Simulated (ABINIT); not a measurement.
# LiNbO3 (R3c): G0W0 with ABINIT, start to end

How does a plane-wave GW calculation on LiNbO3 (R3c) run from the first input to the gap?

Main program and level: ABINIT 10.8.3; PBE and many-body steps on it, plane waves.

## 1. The structure

Symmetry: R3c, No. 161, trigonal system. Conventional cell: a = 5.152 Å, b = 5.152 Å, c = 13.869 Å, α = 90.00°, β = 90.00°, γ = 120.00°. Nearest to Li lie 6 O at 2.07 to 2.24 Å. Nearest to Nb lie 6 O at 1.88 to 2.13 Å. Nearest to O lie 2 Nb at 1.88 to 2.13 Å and 2 Li at 2.07 to 2.24 Å. Farther neighbours and most contacts between anions are not listed.

The cell and positions come from the Crystallography Open Database and are kept as given unless a step says otherwise.

## 2. Ground state

This step: ABINIT 10.8.3; DFT, PBE, plane waves, norm-conserving pseudopotentials.

The ground-state density comes first.

run.abi reads:

```
acell 3*1.0 Angstrom
rprim 
  2.575800000019 1.487138823389 4.623000000000
  -2.575800000018 1.487138823389 4.623000000000
  0.000000000000 -2.974277646779 4.623000000000
ntypat 3
znucl 3 41 8
natom 10
typat 1 1 2 2 3 3 3 3 3 3
xred 
  0.281500000000 0.281500000000 0.281500000000
  0.781500000000 0.781500000000 0.781500000000
  0.000055000000 0.000055000000 0.000055000000
  0.500055000000 0.500055000000 0.500055000000
  0.112310000000 0.358360000000 0.719590000000
  0.719590000000 0.112310000000 0.358360000000
  0.358360000000 0.719590000000 0.112310000000
  0.219590000000 0.858360000000 0.612310000000
  0.858360000000 0.612310000000 0.219590000000
  0.612310000000 0.219590000000 0.858360000000
pp_dirpath "pseudos"
pseudos "Li.upf, Nb.upf, O.upf"
ecut 37
ngkpt 4 4 4
nshiftk 1
shiftk 0 0 0
kptopt 1
chksymbreak 0
nband 43
occopt 1
tolvrs 1e-08
nstep 60
prtwf 0
indata_prefix "in"
outdata_prefix "out"
tmpdata_prefix "tmp"
```

Command:

```sh
$ OMP_NUM_THREADS=1 mpirun -n 8 abinit run.abi > log
```

Numbers of over 12 decimals in the logs are rounded to 6 here.

The program printed:

```text
.Version 10.8.3 of ABINIT. v10.8.2 released Aug 2026.

 Symmetries : space group R3 c (#161); Bravais hR (rhombohedral)
================================================================================
 Values of the parameters that define the memory need of the present run
     intxc =       0    ionmov =       0      iscf =       7    lmnmax =       6
     lnmax =       6     mgfft =      60  mpssoang =       3    mqgrid =    3001
     natom =      10  nloc_mem =       1    nspden =       1   nspinor =       1
    nsppol =       1      nsym =       6    n1xccc =    2501    ntypat =       3
    occopt =       1   xclevel =       2
-    mband =          43        mffmem =           1         mkmem =           2
       mpw =        7720          nfft =      216000          nkpt =          13
================================================================================
  Rough estimation (10% accuracy) of disk space for files :
================================================================================

--------------------------------------------------------------------------------
------------- Echo of variables that govern the present computation ------------
--------------------------------------------------------------------------------
 -outvars: echo values of preprocessed input variables --------
            acell      1.8897261259E+00  1.8897261259E+00  1.8897261259E+00 Bohr

      chksymbreak           0
             ecut      3.70000000E+01 Hartree
-          fftalg         312

              ixc     -101130
              kpt      0.00000000E+00  0.00000000E+00  0.00000000E+00
                       2.50000000E-01  0.00000000E+00  0.00000000E+00
                       5.00000000E-01  0.00000000E+00  0.00000000E+00
                       2.50000000E-01  2.50000000E-01  0.00000000E+00
                       5.00000000E-01  2.50000000E-01  0.00000000E+00
                      -2.50000000E-01  2.50000000E-01  0.00000000E+00
                       5.00000000E-01  5.00000000E-01  0.00000000E+00
                       2.50000000E-01  2.50000000E-01  2.50000000E-01
                       5.00000000E-01  2.50000000E-01  2.50000000E-01
                      -2.50000000E-01  2.50000000E-01  2.50000000E-01
                       5.00000000E-01  5.00000000E-01  2.50000000E-01
[...]
kptrlatt        4    0    0      0    4    0      0    0    4
          kptrlen      3.89404524E+01
P           mkmem           2
            natom          10
            nband          43
            ngfft          60      60      60
             nkpt          13
            nstep          60
             nsym           6
           ntypat           3
              occ      2.000000  2.000000  2.000000  2.000000  2.000000  2.000000
                       2.000000  2.000000  2.000000  2.000000  2.000000  2.000000
                       2.000000  2.000000  2.000000  2.000000  2.000000  2.000000
                       2.000000  2.000000  2.000000  2.000000  2.000000  2.000000
                       2.000000  2.000000  2.000000  2.000000  2.000000  2.000000
                       2.000000  2.000000  2.000000  2.000000  0.000000  0.000000
                       0.000000  0.000000  0.000000  0.000000  0.000000  0.000000
                       0.000000
            prtwf           0
            rprim      2.5758000000E+00  1.4871388234E+00  4.6230000000E+00
[...]
spgroup         161

           tolvrs      1.00000000E-08

             xred      2.8150000000E-01  2.8150000000E-01  2.8150000000E-01
[...]
znucl        3.00000   41.00000    8.00000

================================================================================

 chkinp: Checking input parameters for consistency.

================================================================================
== DATASET  1 ==================================================================
-   mpi_nproc: 8, omp_nthreads: 1 (-1 if OMP is not activated)
-    --> not optimal distribution: autoparal keyword recommended in input file <--

--- !DatasetInfo
iteration_state: {dtset: 1, }
dimensions: {natom: 10, nkpt: 13, mband: 43, nsppol: 1, nspinor: 1, nspden: 1, mpw: 7720, }
cutoff_energies: {ecut:  37.0, pawecutdg:  -1.0, }
electrons: {nelect:   6.80000000E+01, charge:   0.00000000E+00, occopt:   1.00000000E+00, tsmear:   1.00000000E-02, }

 Real(R)+Recip(G) space primitive vectors, cartesian coordinates (Bohr,Bohr^-1):
 R(1)=  4.8675566  2.8102851  8.7362039  G(1)=  0.1027209  0.0593060  0.0381554
 R(2)= -4.8675566  2.8102851  8.7362039  G(2)= -0.1027209  0.0593060  0.0381554
 R(3)=  0.0000000 -5.6205702  8.7362039  G(3)=  0.0000000 -0.1186119  0.0381554
 Unit cell volume ucvol=  7.1702681E+02 bohr^3
 Angles (23,13,12)=  5.58832370E+01  5.58832370E+01  5.58832370E+01 degrees

 getcut: wavevector=  0.0000  0.0000  0.0000  ngfft=  60  60  60
         ecut(hartree)=     37.000   => boxcut(ratio)=   2.10943

--- Pseudopotential description ------------------------------------------------
- Li Generated using ONCVPSP code by D. R. Hamann
-  3.00000   3.00000  171031                  znucl, zion, pspdat
12 -101130 1 -1 1944                          pspcod,pspxc,lmax,lloc,mmax
     nproj     2     2     0
  pspatm : epsatm=    2.74360059
[...]
sigma(3 3)= -1.11481077E-04  sigma(2 1)= -1.08469238E-15

--- !ResultsGS
iteration_state: {dtset: 1, }
comment   : Summary of ground state results
lattice_vectors:
- [  4.8675566,   2.8102851,   8.7362039, ]
- [ -4.8675566,   2.8102851,   8.7362039, ]
- [  0.0000000,  -5.6205702,   8.7362039, ]
lattice_lengths: [  10.38807,   10.38807,   10.38807, ]
lattice_angles: [ 55.883,  55.883,  55.883, ] # degrees, (23, 13, 12)
lattice_volume:   7.1702681E+02
convergence: {deltae: -2.302E-12, res2:  5.129E-10, residm:  4.782E-05, diffor: null, }
etotal    :  -2.38672265E+02
entropy   :   0.00000000E+00
fermie    :   1.64459932E-01
cartesian_stress_tensor: # hartree/bohr^3
- [ -1.17361857E-04,  -1.08469238E-15,   0.00000000E+00, ]
- [ -1.08469238E-15,  -1.17361857E-04,   0.00000000E+00, ]
- [  0.00000000E+00,   0.00000000E+00,  -1.11481077E-04, ]
pressure_GPa:   3.3952E+00
xred      :
- [  2.8150E-01,   2.8150E-01,   2.8150E-01, Li]
- [  7.8150E-01,   7.8150E-01,   7.8150E-01, Li]
- [  5.5000E-05,   5.5000E-05,   5.5000E-05, Nb]
- [  5.0006E-01,   5.0005E-01,   5.0005E-01, Nb]
- [  1.1231E-01,   3.5836E-01,   7.1959E-01,  O]
- [  7.1959E-01,   1.1231E-01,   3.5836E-01,  O]
- [  3.5836E-01,   7.1959E-01,   1.1231E-01,  O]
- [  2.1959E-01,   8.5836E-01,   6.1231E-01,  O]
- [  8.5836E-01,   6.1231E-01,   2.1959E-01,  O]
- [  6.1231E-01,   2.1959E-01,   8.5836E-01,  O]
cartesian_forces: # hartree/bohr
- [  1.25794795E-20,   7.37417449E-20,   8.43556205E-05, ]
- [  2.37165065E-20,   8.72942720E-20,   8.43556205E-05, ]
- [ -7.26947169E-20,  -5.92577778E-20,  -1.73162759E-03, ]
- [ -7.26947169E-20,  -5.92577778E-20,  -1.73162759E-03, ]
- [ -3.42333898E-03,   1.31254766E-03,   5.49090658E-04, ]
- [  5.74969870E-04,  -3.62097235E-03,   5.49090658E-04, ]
- [  2.84836911E-03,   2.30842469E-03,   5.49090658E-04, ]
- [ -2.84836911E-03,   2.30842469E-03,   5.49090658E-04, ]
- [  3.42333898E-03,   1.31254766E-03,   5.49090658E-04, ]
- [ -5.74969870E-04,  -3.62097235E-03,   5.49090658E-04, ]
force_length_stats: {min:   8.43556205E-05, max:   3.70722695E-03, mean:   2.58753281E-03, }

 Integrated electronic density in atomic spheres:
 ------------------------------------------------
 Atom  Sphere_radius  Integrated_density
[...]
================================================================================

 ----iterations are completed or convergence reached----

 Mean square residual over all n,k,spin=   26.852E-08; max=  47.824E-06
 reduced coordinates (array xred) for   10 atoms
[...]
0.358360000000      0.719590000000      0.112310000000
       0.219590000000      0.858360000000      0.612310000000
       0.858360000000      0.612310000000      0.219590000000
       0.612310000000      0.219590000000      0.858360000000
 rms dE/dt=  1.3678E-02; max dE/dt=  1.5122E-02; dE/dt below (all hartree)
    1      -0.000742461174     -0.000742461174     -0.000742461174
    2      -0.000742461174     -0.000742461174     -0.000742461174
    3       0.015122338428      0.015122338428      0.015122338428
    4       0.015122338428      0.015122338428      0.015122338428
    5       0.008172181750     -0.025154410410      0.002574785033
    6       0.002574785033      0.008172181750     -0.025154410410
    7      -0.025154410410      0.002574785033      0.008172181750
    8       0.002574785033     -0.025154410410      0.008172181750
    9      -0.025154410410      0.008172181750      0.002574785033
   10       0.008172181750      0.002574785033     -0.025154410410

 cartesian coordinates (angstrom) at end:
[...]
cartesian forces (hartree/bohr) at end:
[...]
frms,max,avg= 1.7172894E-03 3.6209724E-03   0.000E+00  0.000E+00  6.311E-07 h/b

 cartesian forces (eV/Angstrom) at end:
[...]
6      0.029566    -0.186198     0.028235
    7      0.146469     0.118704     0.028235
    8     -0.146469     0.118704     0.028235
    9      0.176035     0.067494     0.028235
   10     -0.029566    -0.186198     0.028235
 frms,max,avg= 8.8306573E-02 1.8619788E-01   0.000E+00  0.000E+00  3.245E-05 e/A
 length scales=  1.889726125908  1.889726125908  1.889726125908 bohr
              =  1.000000000000  1.000000000000  1.000000000000 angstroms
 prteigrs : about to open file out_EIG
 Fermi (or HOMO) energy (hartree) =   0.16446   Average Vxc (hartree)=  -0.40109
 Eigenvalues (hartree) for nkpt=  13  k points:
 kpt#   1, nband= 43, wtk=  0.01563, kpt=  0.0000  0.0000  0.0000 (reduced coord)
  -1.82415   -1.82359   -1.39949   -1.39939   -0.95452   -0.95452   -0.95152   -0.94868
  -0.94868   -0.94466   -0.45643   -0.43193   -0.43193   -0.39871   -0.39077   -0.39077
   0.00215    0.00215    0.00981    0.01202    0.01202    0.04493    0.08722    0.09047
   0.09047    0.12019    0.13192    0.13192    0.13914    0.13922    0.13922    0.14707
   0.16446    0.16446    0.29743    0.29743    0.31460    0.35543    0.35543    0.36172
   0.43395    0.44848    0.44848
 prteigrs : prtvol=0 or 1, do not print more k-points.

--- !EnergyTerms
iteration_state     : {dtset: 1, }
comment             : Components of total free energy in Hartree
kinetic             :  1.12795461850224E+02
hartree             :  5.27221525012257E+01
xc                  : -5.46586247455925E+01
Ewald energy        : -1.64413318982960E+02
psp_core            :  7.02451283118983E+00
local_psp           : -1.83205452599832E+02
non_local_psp       : -8.93699580736415E+00
total_energy        : -2.38672264953109E+02
total_energy_eV     : -6.49460318784218E+03
band_energy         : -2.61281836282016E+01

 Cartesian components of stress tensor (hartree/bohr^3)
  sigma(1 1)= -1.17361857E-04  sigma(3 2)=  0.00000000E+00
  sigma(2 2)= -1.17361857E-04  sigma(3 1)=  0.00000000E+00
  sigma(3 3)= -1.11481077E-04  sigma(2 1)= -1.08469238E-15

-Cartesian components of stress tensor (GPa)         [Pressure=  3.3952E+00 GPa]
- sigma(1 1)= -3.45290504E+00  sigma(3 2)=  0.00000000E+00
- sigma(2 2)= -3.45290504E+00  sigma(3 1)=  0.00000000E+00
- sigma(3 3)= -3.27988653E+00  sigma(2 1)= -3.19127515E-11

== END DATASET(S) ==============================================================
================================================================================

 -outvars: echo values of variables after computation  --------
           etotal     -2.3867226495E+02
            nband          43
             nkpt          13
          spgroup         161
 [... the other variables as echoed above ...]

 Calculation completed.
```

Run time: 53 s. Hardware: 8 MPI ranks of Arm Neoverse V2, shared host; peak memory 1.1 GiB; 7.1 min of CPU time.

This step gave:

| Item | Value |
| --- | --- |
| total energy | -6494.6032 eV |
| gap | 3.616 eV |
| k of the valence top | 0, 0, 0 |
| k of the conduction bottom | 0.5, 0.25, 0 |
| least direct gap | 3.618 eV |
| pressure | 3.395 GPa |

The gap is indirect, with the least direct gap 0.002 eV higher.

The cutoff was set for levels, not for stress, so the pressure can be off by some GPa.

(Part 1 of 3 ends here.)

[Paths, hosts, dates, memory and timing lines, banners, echoed tables and standing remarks are left out of the program output.]

[Logs are printed without paths, hosts, clocks, repeated set-up lines and the standing remarks that a program may print on its own settings, such as how far it seeks lower states.]

[Runs of the session that timed out or met a known fault of the program may be left out.]

[Hosts, paths, dates, database ids (printed as entryN), source tags and the programs' standing remarks are cut or masked in the printed files.]

[G0W0 gaps are taken among the corrected bands and points alone; a level outside them can change the order at an edge.]

[Where the unnamed code stands beside ABINIT at settings called matched, ABINIT's density can come from a denser mesh and the files from another edition; pairs whose starting gaps differed by over 0.03 eV were left out, so agreement reads better than it is.]
